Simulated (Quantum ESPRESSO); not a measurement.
# Grüneisen parameters and expansion of ScF3 (Pm-3m), part 2 of 8

Which modes of ScF3 drive its thermal expansion?

Measurements to reproduce:
- volume expansion coefficient -24 1e-6/K near room temperature (given in “Descriptors for thermal expansion in solids”, 2017, arXiv:1701.03966)

Quantum ESPRESSO 7.5; DFT LDA, scalar-relativistic, plane waves, PseudoDojo norm-conserving pseudopotentials.

So far. Step 2 (Probe on a coarse mesh): The start is under -3.2 GPa at this level and looks like an insulator or semiconductor on this mesh.

### Step 3. Finding the static equilibrium

Phonons are second derivatives about a minimum, so cell and atoms are relaxed first, inside the symmetry of the start.

File relax.in:

```
&control
   calculation = 'vc-relax'
   prefix = 'x'
   outdir = './tmp'
   pseudo_dir = './pseudo'
   tprnfor = .true.
   tstress = .true.
   forc_conv_thr = 2.0d-05
   etot_conv_thr = 1.0d-07
   nstep = 40
/
&system
   ibrav = 0
   nat = 4
   ntyp = 2
   ecutwfc = 84.0
   occupations = 'fixed'
   nbnd = 18
/
&electrons
   conv_thr = 1.0d-11
   mixing_beta = 0.7
   electron_maxstep = 100
/
&ions
/
&cell
   press_conv_thr = 0.1
/
ATOMIC_SPECIES
 Sc     44.9559  Sc.upf
 F      18.9984  F.upf
CELL_PARAMETERS angstrom
     4.012450000    0.000000000    0.000000000
     0.000000000    4.012450000    0.000000000
     0.000000000    0.000000000    4.012450000
ATOMIC_POSITIONS crystal
 Sc     0.000000000   0.000000000   0.000000000
 F      0.500000000   0.000000000   0.000000000
 F      0.000000000   0.500000000   0.000000000
 F      0.000000000   0.000000000   0.500000000
K_POINTS automatic
 6 6 6 0 0 0
```

Launch:

```
OMP_NUM_THREADS=1 mpirun -n 8 pw.x -nk 8 -in relax.in > relax.out
```

Output:

```text
[banner, memory and clock lines left out]
Program PWSCF v.7.5

     Message from routine setup:
     using ibrav=0 with symmetry is DISCOURAGED, use correct ibrav instead

     G-vector sticks info

     bravais-lattice index     =            0
     lattice parameter (alat)  =       7.5824  a.u.
     unit-cell volume          =     435.9388 (a.u.)^3
     number of atoms/cell      =            4
     number of atomic types    =            2
     number of electrons       =        32.00
     number of Kohn-Sham states=           18
     kinetic-energy cutoff     =      84.0000  Ry
     charge density cutoff     =     336.0000  Ry
     scf convergence threshold =      1.0E-11
     mixing beta               =       0.7000
     number of iterations used =            8  plain     mixing
     energy convergence thresh.=      1.0E-07
     force convergence thresh. =      2.0E-05
     press convergence thresh. =      1.0E-01
     Exchange-correlation= SLA  PW   NOGX NOGC
                           (   1   4   0   0   0   0   0)
     nstep                     =           40

     celldm(1)=   7.582432  celldm(2)=   0.000000  celldm(3)=   0.000000
     celldm(4)=   0.000000  celldm(5)=   0.000000  celldm(6)=   0.000000

     crystal axes: (cart. coord. in units of alat)
               a(1) = (   1.000000   0.000000   0.000000 )
               a(2) = (   0.000000   1.000000   0.000000 )
               a(3) = (   0.000000   0.000000   1.000000 )

     reciprocal axes: (cart. coord. in units 2 pi/alat)
               b(1) = (  1.000000  0.000000  0.000000 )
               b(2) = (  0.000000  1.000000  0.000000 )
               b(3) = (  0.000000  0.000000  1.000000 )

     PseudoPot. # 1 for Sc read from file:
     ./pseudo/Sc.upf
     Pseudo is Norm-conserving + core correction, Zval = 11.0
     Using radial grid of 1622 points,  6 beta functions with:
                l(1) =   0
                l(2) =   0
                l(3) =   1
                l(4) =   1
                l(5) =   2
                l(6) =   2

     PseudoPot. # 2 for F  read from file:
     ./pseudo/F.upf
     Pseudo is Norm-conserving + core correction, Zval =  7.0
     Using radial grid of  824 points,  5 beta functions with:
                l(1) =   0
                l(2) =   0
                l(3) =   1
                l(4) =   1
                l(5) =   2

     atomic species   valence    mass     pseudopotential
     Sc               11.00    44.95590     Sc( 1.00)
     F                 7.00    18.99840     F ( 1.00)

     48 Sym. Ops., with inversion, found

   Cartesian axes

     site n.     atom                  positions (alat units)
         1        Sc     tau(   1) = (   0.0000000   0.0000000   0.0000000  )
         2        F      tau(   2) = (   0.5000000   0.0000000   0.0000000  )
         3        F      tau(   3) = (   0.0000000   0.5000000   0.0000000  )
         4        F      tau(   4) = (   0.0000000   0.0000000   0.5000000  )

     number of k points=    20
                       cart. coord. in units 2pi/alat
        k(    1) = (   0.0000000   0.0000000   0.0000000), wk =   0.0092593
        k(    2) = (   0.0000000   0.0000000   0.1666667), wk =   0.0555556
        k(    3) = (   0.0000000   0.0000000   0.3333333), wk =   0.0555556
        k(    4) = (   0.0000000   0.0000000  -0.5000000), wk =   0.0277778
        k(    5) = (   0.0000000   0.1666667   0.1666667), wk =   0.1111111
        k(    6) = (   0.0000000   0.1666667   0.3333333), wk =   0.2222222
        k(    7) = (   0.0000000   0.1666667  -0.5000000), wk =   0.1111111
        k(    8) = (   0.0000000   0.3333333   0.3333333), wk =   0.1111111
        k(    9) = (   0.0000000   0.3333333  -0.5000000), wk =   0.1111111
        k(   10) = (   0.0000000  -0.5000000  -0.5000000), wk =   0.0277778
        k(   11) = (   0.1666667   0.1666667   0.1666667), wk =   0.0740741
        k(   12) = (   0.1666667   0.1666667   0.3333333), wk =   0.2222222
        k(   13) = (   0.1666667   0.1666667  -0.5000000), wk =   0.1111111
        k(   14) = (   0.1666667   0.3333333   0.3333333), wk =   0.2222222
        k(   15) = (   0.1666667   0.3333333  -0.5000000), wk =   0.2222222
        k(   16) = (   0.1666667  -0.5000000  -0.5000000), wk =   0.0555556
[...]
Dense  grid:    45385 G-vectors     FFT dimensions: (  45,  45,  45)

     Initial potential from superposition of free atoms

     starting charge      31.9977, renormalised to      32.0000
     Starting wfcs are   22 randomized atomic wfcs

     per-process dynamical memory:    34.1 Mb

     Self-consistent Calculation

     iteration #  1     ecut=    84.00 Ry     beta= 0.70
     Davidson diagonalization with overlap
     ethr =  1.00E-02,  avg # of iterations =  1.7

     total energy              =    -244.54803164 Ry
     estimated scf accuracy    <       0.60709448 Ry

     iteration #  2     ecut=    84.00 Ry     beta= 0.70
     Davidson diagonalization with overlap
     ethr =  1.90E-03,  avg # of iterations =  4.2

     total energy              =    -244.66128304 Ry
     estimated scf accuracy    <       0.86011542 Ry

     iteration #  3     ecut=    84.00 Ry     beta= 0.70
     Davidson diagonalization with overlap
     ethr =  1.90E-03,  avg # of iterations =  3.0

     total energy              =    -244.83343734 Ry
     estimated scf accuracy    <       0.00326455 Ry

     iteration #  4     ecut=    84.00 Ry     beta= 0.70
     Davidson diagonalization with overlap
     ethr =  1.02E-05,  avg # of iterations =  5.9

     total energy              =    -244.84227289 Ry
     estimated scf accuracy    <       0.01152395 Ry

     iteration #  5     ecut=    84.00 Ry     beta= 0.70
     Davidson diagonalization with overlap
     ethr =  1.02E-05,  avg # of iterations =  4.5

     total energy              =    -244.84427544 Ry
     estimated scf accuracy    <       0.00006207 Ry

     iteration #  6     ecut=    84.00 Ry     beta= 0.70
     Davidson diagonalization with overlap
     ethr =  1.94E-07,  avg # of iterations =  5.5

     total energy              =    -244.84429960 Ry
     estimated scf accuracy    <       0.00013579 Ry

     iteration #  7     ecut=    84.00 Ry     beta= 0.70
     Davidson diagonalization with overlap
     ethr =  1.94E-07,  avg # of iterations =  4.8

     total energy              =    -244.84434207 Ry
     estimated scf accuracy    <       0.00003303 Ry

     iteration #  8     ecut=    84.00 Ry     beta= 0.70
     Davidson diagonalization with overlap
     ethr =  1.03E-07,  avg # of iterations =  3.4

     total energy              =    -244.84434938 Ry
[...]
PseudoPot. # 1 for Sc read from file:
     ./pseudo/Sc.upf
     Pseudo is Norm-conserving + core correction, Zval = 11.0
     Using radial grid of 1622 points,  6 beta functions with:
                l(1) =   0
                l(2) =   0
                l(3) =   1
                l(4) =   1
                l(5) =   2
                l(6) =   2

     PseudoPot. # 2 for F  read from file:
     ./pseudo/F.upf
     Pseudo is Norm-conserving + core correction, Zval =  7.0
     Using radial grid of  824 points,  5 beta functions with:
                l(1) =   0
                l(2) =   0
                l(3) =   1
                l(4) =   1
                l(5) =   2

     atomic species   valence    mass     pseudopotential
     Sc               11.00    44.95590     Sc( 1.00)
     F                 7.00    18.99840     F ( 1.00)

     48 Sym. Ops., with inversion, found

   Cartesian axes

     site n.     atom                  positions (alat units)
         1        Sc     tau(   1) = (   0.0000000   0.0000000   0.0000000  )
         2        F      tau(   2) = (   0.4947461   0.0000000   0.0000000  )
         3        F      tau(   3) = (   0.0000000   0.4947461   0.0000000  )
         4        F      tau(   4) = (   0.0000000   0.0000000   0.4947461  )

     number of k points=    20
                       cart. coord. in units 2pi/alat
[...]
k(   13) = (   0.1684366   0.1684366  -0.5053097), wk =   0.1111111
        k(   14) = (   0.1684366   0.3368731   0.3368731), wk =   0.2222222
        k(   15) = (   0.1684366   0.3368731  -0.5053097), wk =   0.2222222
        k(   16) = (   0.1684366  -0.5053097  -0.5053097), wk =   0.0555556
        k(   17) = (   0.3368731   0.3368731   0.3368731), wk =   0.0740741
        k(   18) = (   0.3368731   0.3368731  -0.5053097), wk =   0.1111111
        k(   19) = (   0.3368731  -0.5053097  -0.5053097), wk =   0.0555556
        k(   20) = (  -0.5053097  -0.5053097  -0.5053097), wk =   0.0092593

     Dense  grid:    43819 G-vectors     FFT dimensions: (  45,  45,  45)

     Initial potential from superposition of free atoms

     starting charge      31.9977, renormalised to      32.0000
     Starting wfcs are   22 randomized atomic wfcs

     per-process dynamical memory:    36.4 Mb

     Self-consistent Calculation

[...]
total energy              =    -244.84583994 Ry
[...]
iteration #  7     ecut=    84.00 Ry     beta= 0.70
     Davidson diagonalization with overlap
     ethr =  8.82E-08,  avg # of iterations =  3.5

     total energy              =    -244.84584807 Ry
     estimated scf accuracy    <       0.00000117 Ry

     iteration #  8     ecut=    84.00 Ry     beta= 0.70
     Davidson diagonalization with overlap
     ethr =  3.66E-09,  avg # of iterations =  4.0

     total energy              =    -244.84584849 Ry
     estimated scf accuracy    <          3.0E-09 Ry

     iteration #  9     ecut=    84.00 Ry     beta= 0.70
     Davidson diagonalization with overlap
     ethr =  9.27E-12,  avg # of iterations =  6.0

     total energy              =    -244.84584850 Ry
     estimated scf accuracy    <       0.00000001 Ry

     iteration # 10     ecut=    84.00 Ry     beta= 0.70
     Davidson diagonalization with overlap
     ethr =  9.27E-12,  avg # of iterations =  4.7

     total energy              =    -244.84584851 Ry
     estimated scf accuracy    <          1.9E-11 Ry

     iteration # 11     ecut=    84.00 Ry     beta= 0.70
     Davidson diagonalization with overlap
     ethr =  1.00E-13,  avg # of iterations =  5.3

     total energy              =    -244.84584851 Ry
     estimated scf accuracy    <          2.6E-11 Ry

     iteration # 12     ecut=    84.00 Ry     beta= 0.70
     Davidson diagonalization with overlap
     ethr =  1.00E-13,  avg # of iterations =  2.0

     total energy              =    -244.84584851 Ry
     estimated scf accuracy    <          3.0E-12 Ry

     iteration # 13     ecut=    84.00 Ry     beta= 0.70
     Davidson diagonalization with overlap
     ethr =  1.00E-13,  avg # of iterations =  1.2

     total energy              =    -244.84584851 Ry
     estimated scf accuracy    <          1.1E-13 Ry

     iteration # 14     ecut=    84.00 Ry     beta= 0.70
     Davidson diagonalization with overlap
     ethr =  1.00E-13,  avg # of iterations =  1.0

     End of self-consistent calculation

[...]
k = 0.0000 0.0000 0.3369 (  5486 PWs)   bands (ev):

[...]
k = 0.0000 0.0000-0.5053 (  5478 PWs)   bands (ev):

[...]
k = 0.0000 0.1684 0.1684 (  5481 PWs)   bands (ev):

[...]
k = 0.0000 0.1684 0.3369 (  5483 PWs)   bands (ev):

[...]
k = 0.0000 0.1684-0.5053 (  5478 PWs)   bands (ev):

[...]
k = 0.0000 0.3369 0.3369 (  5492 PWs)   bands (ev):

[...]
k = 0.0000 0.3369-0.5053 (  5480 PWs)   bands (ev):

[...]
k = 0.0000-0.5053-0.5053 (  5472 PWs)   bands (ev):

[...]
k = 0.1684 0.1684 0.1684 (  5497 PWs)   bands (ev):

[...]
k = 0.1684 0.1684 0.3369 (  5477 PWs)   bands (ev):

[...]
k = 0.1684 0.1684-0.5053 (  5500 PWs)   bands (ev):

[...]
6.5449   7.1837

          k = 0.1684 0.3369 0.3369 (  5485 PWs)   bands (ev):

[...]
6.9716   6.9971

          k = 0.1684 0.3369-0.5053 (  5500 PWs)   bands (ev):

[...]
6.9950   7.2161

          k = 0.1684-0.5053-0.5053 (  5468 PWs)   bands (ev):

[...]
7.2270   7.2270

          k = 0.3369 0.3369 0.3369 (  5514 PWs)   bands (ev):

   -45.4818 -24.8814 -24.8777 -24.8777 -19.0951 -19.0239 -19.0239  -3.1118
    -3.0922  -3.0922  -2.4813  -2.3940  -2.3940  -0.6019  -0.6019  -0.5197
     7.3488   7.3903

          k = 0.3369 0.3369-0.5053 (  5522 PWs)   bands (ev):

   -45.4803 -24.9914 -24.8785 -24.8761 -19.0698 -19.0225 -18.7982  -3.5165
    -3.0936  -3.0828  -2.6359  -2.5651  -2.4103  -0.5735  -0.5176  -0.4520
     7.3873   7.5684

          k = 0.3369-0.5053-0.5053 (  5524 PWs)   bands (ev):

   -45.4788 -24.9897 -24.9897 -24.8757 -19.0447 -18.7968 -18.7968  -3.5298
    -3.4964  -3.0786  -2.7773  -2.5863  -2.5863  -0.4836  -0.4836  -0.3602
     7.5951   7.5952

          k =-0.5053-0.5053-0.5053 (  5520 PWs)   bands (ev):

   -45.4773 -24.9880 -24.9880 -24.9880 -18.7954 -18.7954 -18.7954  -3.5407
    -3.4945  -3.4945  -2.7625  -2.7625  -2.7625  -0.3589  -0.3589  -0.3589
     7.7913   7.7913

     highest occupied, lowest unoccupied level (ev):    -0.3589    6.0383

!    total energy              =    -244.84584851 Ry
     estimated scf accuracy    <          1.0E-15 Ry

     The total energy is the sum of the following terms:
     one-electron contribution =    -157.25486739 Ry
     hartree contribution      =      91.01458728 Ry
     xc contribution           =     -48.52301411 Ry
     ewald contribution        =    -130.08255429 Ry

     convergence has been achieved in  14 iterations

     Forces acting on atoms (cartesian axes, Ry/au):

     atom    1 type  1   force =     0.00000000    0.00000000    0.00000000
     atom    2 type  2   force =     0.00000000    0.00000000    0.00000000
     atom    3 type  2   force =     0.00000000    0.00000000    0.00000000
     atom    4 type  2   force =     0.00000000    0.00000000    0.00000000

     Total force =     0.000000     Total SCF correction =     0.000000

     Computing stress (Cartesian axis) and pressure

          total   stress  (Ry/bohr**3)                   (kbar)     P=       -0.11
  -0.00000076   0.00000000   0.00000000           -0.11        0.00        0.00
   0.00000000  -0.00000076   0.00000000            0.00       -0.11        0.00
   0.00000000   0.00000000  -0.00000076            0.00        0.00       -0.11

     XML data file, charge density, pseudopotentials, collected wavefunctions
```

It took 38 s on 8 MPI ranks of Arm Neoverse V1, shared host; 5 min of CPU time.

Relaxation path:

```csv
step,energy less that of the first step (eV),largest force (eV/Å),volume (Å³)
1,0.0000,0.0000,64.60
2,-0.0155,0.0000,63.56
3,-0.0205,0.0000,62.53
4,-0.0205,0.0000,62.59
5,-0.0205,0.0000,62.58
6,-0.0204,0.0000,62.58
```

| conventional cell, symmetrised | before | after | change |
| --- | --- | --- | --- |
| a (Å) | 4.012 | 3.970 | -1.1 % |
| b (Å) | 4.012 | 3.970 | -1.1 % |
| c (Å) | 4.012 | 3.970 | -1.1 % |
| volume (Å³/atom) | 16.15 | 15.65 | -3.1 % |

The relaxed structure:

```xyz
4
Lattice="3.9703 0.0000 0.0000 0.0000 3.9703 0.0000 0.0000 0.0000 3.9703" Properties=species:S:1:pos:R:3 pbc="T T T"
Sc    0.0000    0.0000    0.0000
F     1.9851    0.0000    0.0000
F     0.0000    1.9851    0.0000
F     0.0000    0.0000    1.9851
```

This step gave:

* volume per atom: 15.65 Å³
* pressure: -0.01100 GPa
* gap on the k-mesh: 6.397 eV

After the last step pw.x solved the final cell once more on a basis chosen for it, which moves the energy without moving the atoms.

(Part 2 of 8 ends here.)

[Logs are printed without paths, hosts, clocks, repeated set-up lines and the standing remarks that a program may print on its own settings, such as how far it seeks lower states.]

[Hosts, paths, dates, database ids (printed as entryN), source tags and the programs' standing remarks are cut or masked in the printed files.]

[A step with changed settings may run another functional than the one named; its input shows which.]

[Pressures of single members of a volume series are the stress at the run's cutoff; with an incomplete basis they can lie off −dE/dV of the same runs, and they are not shown converged.]
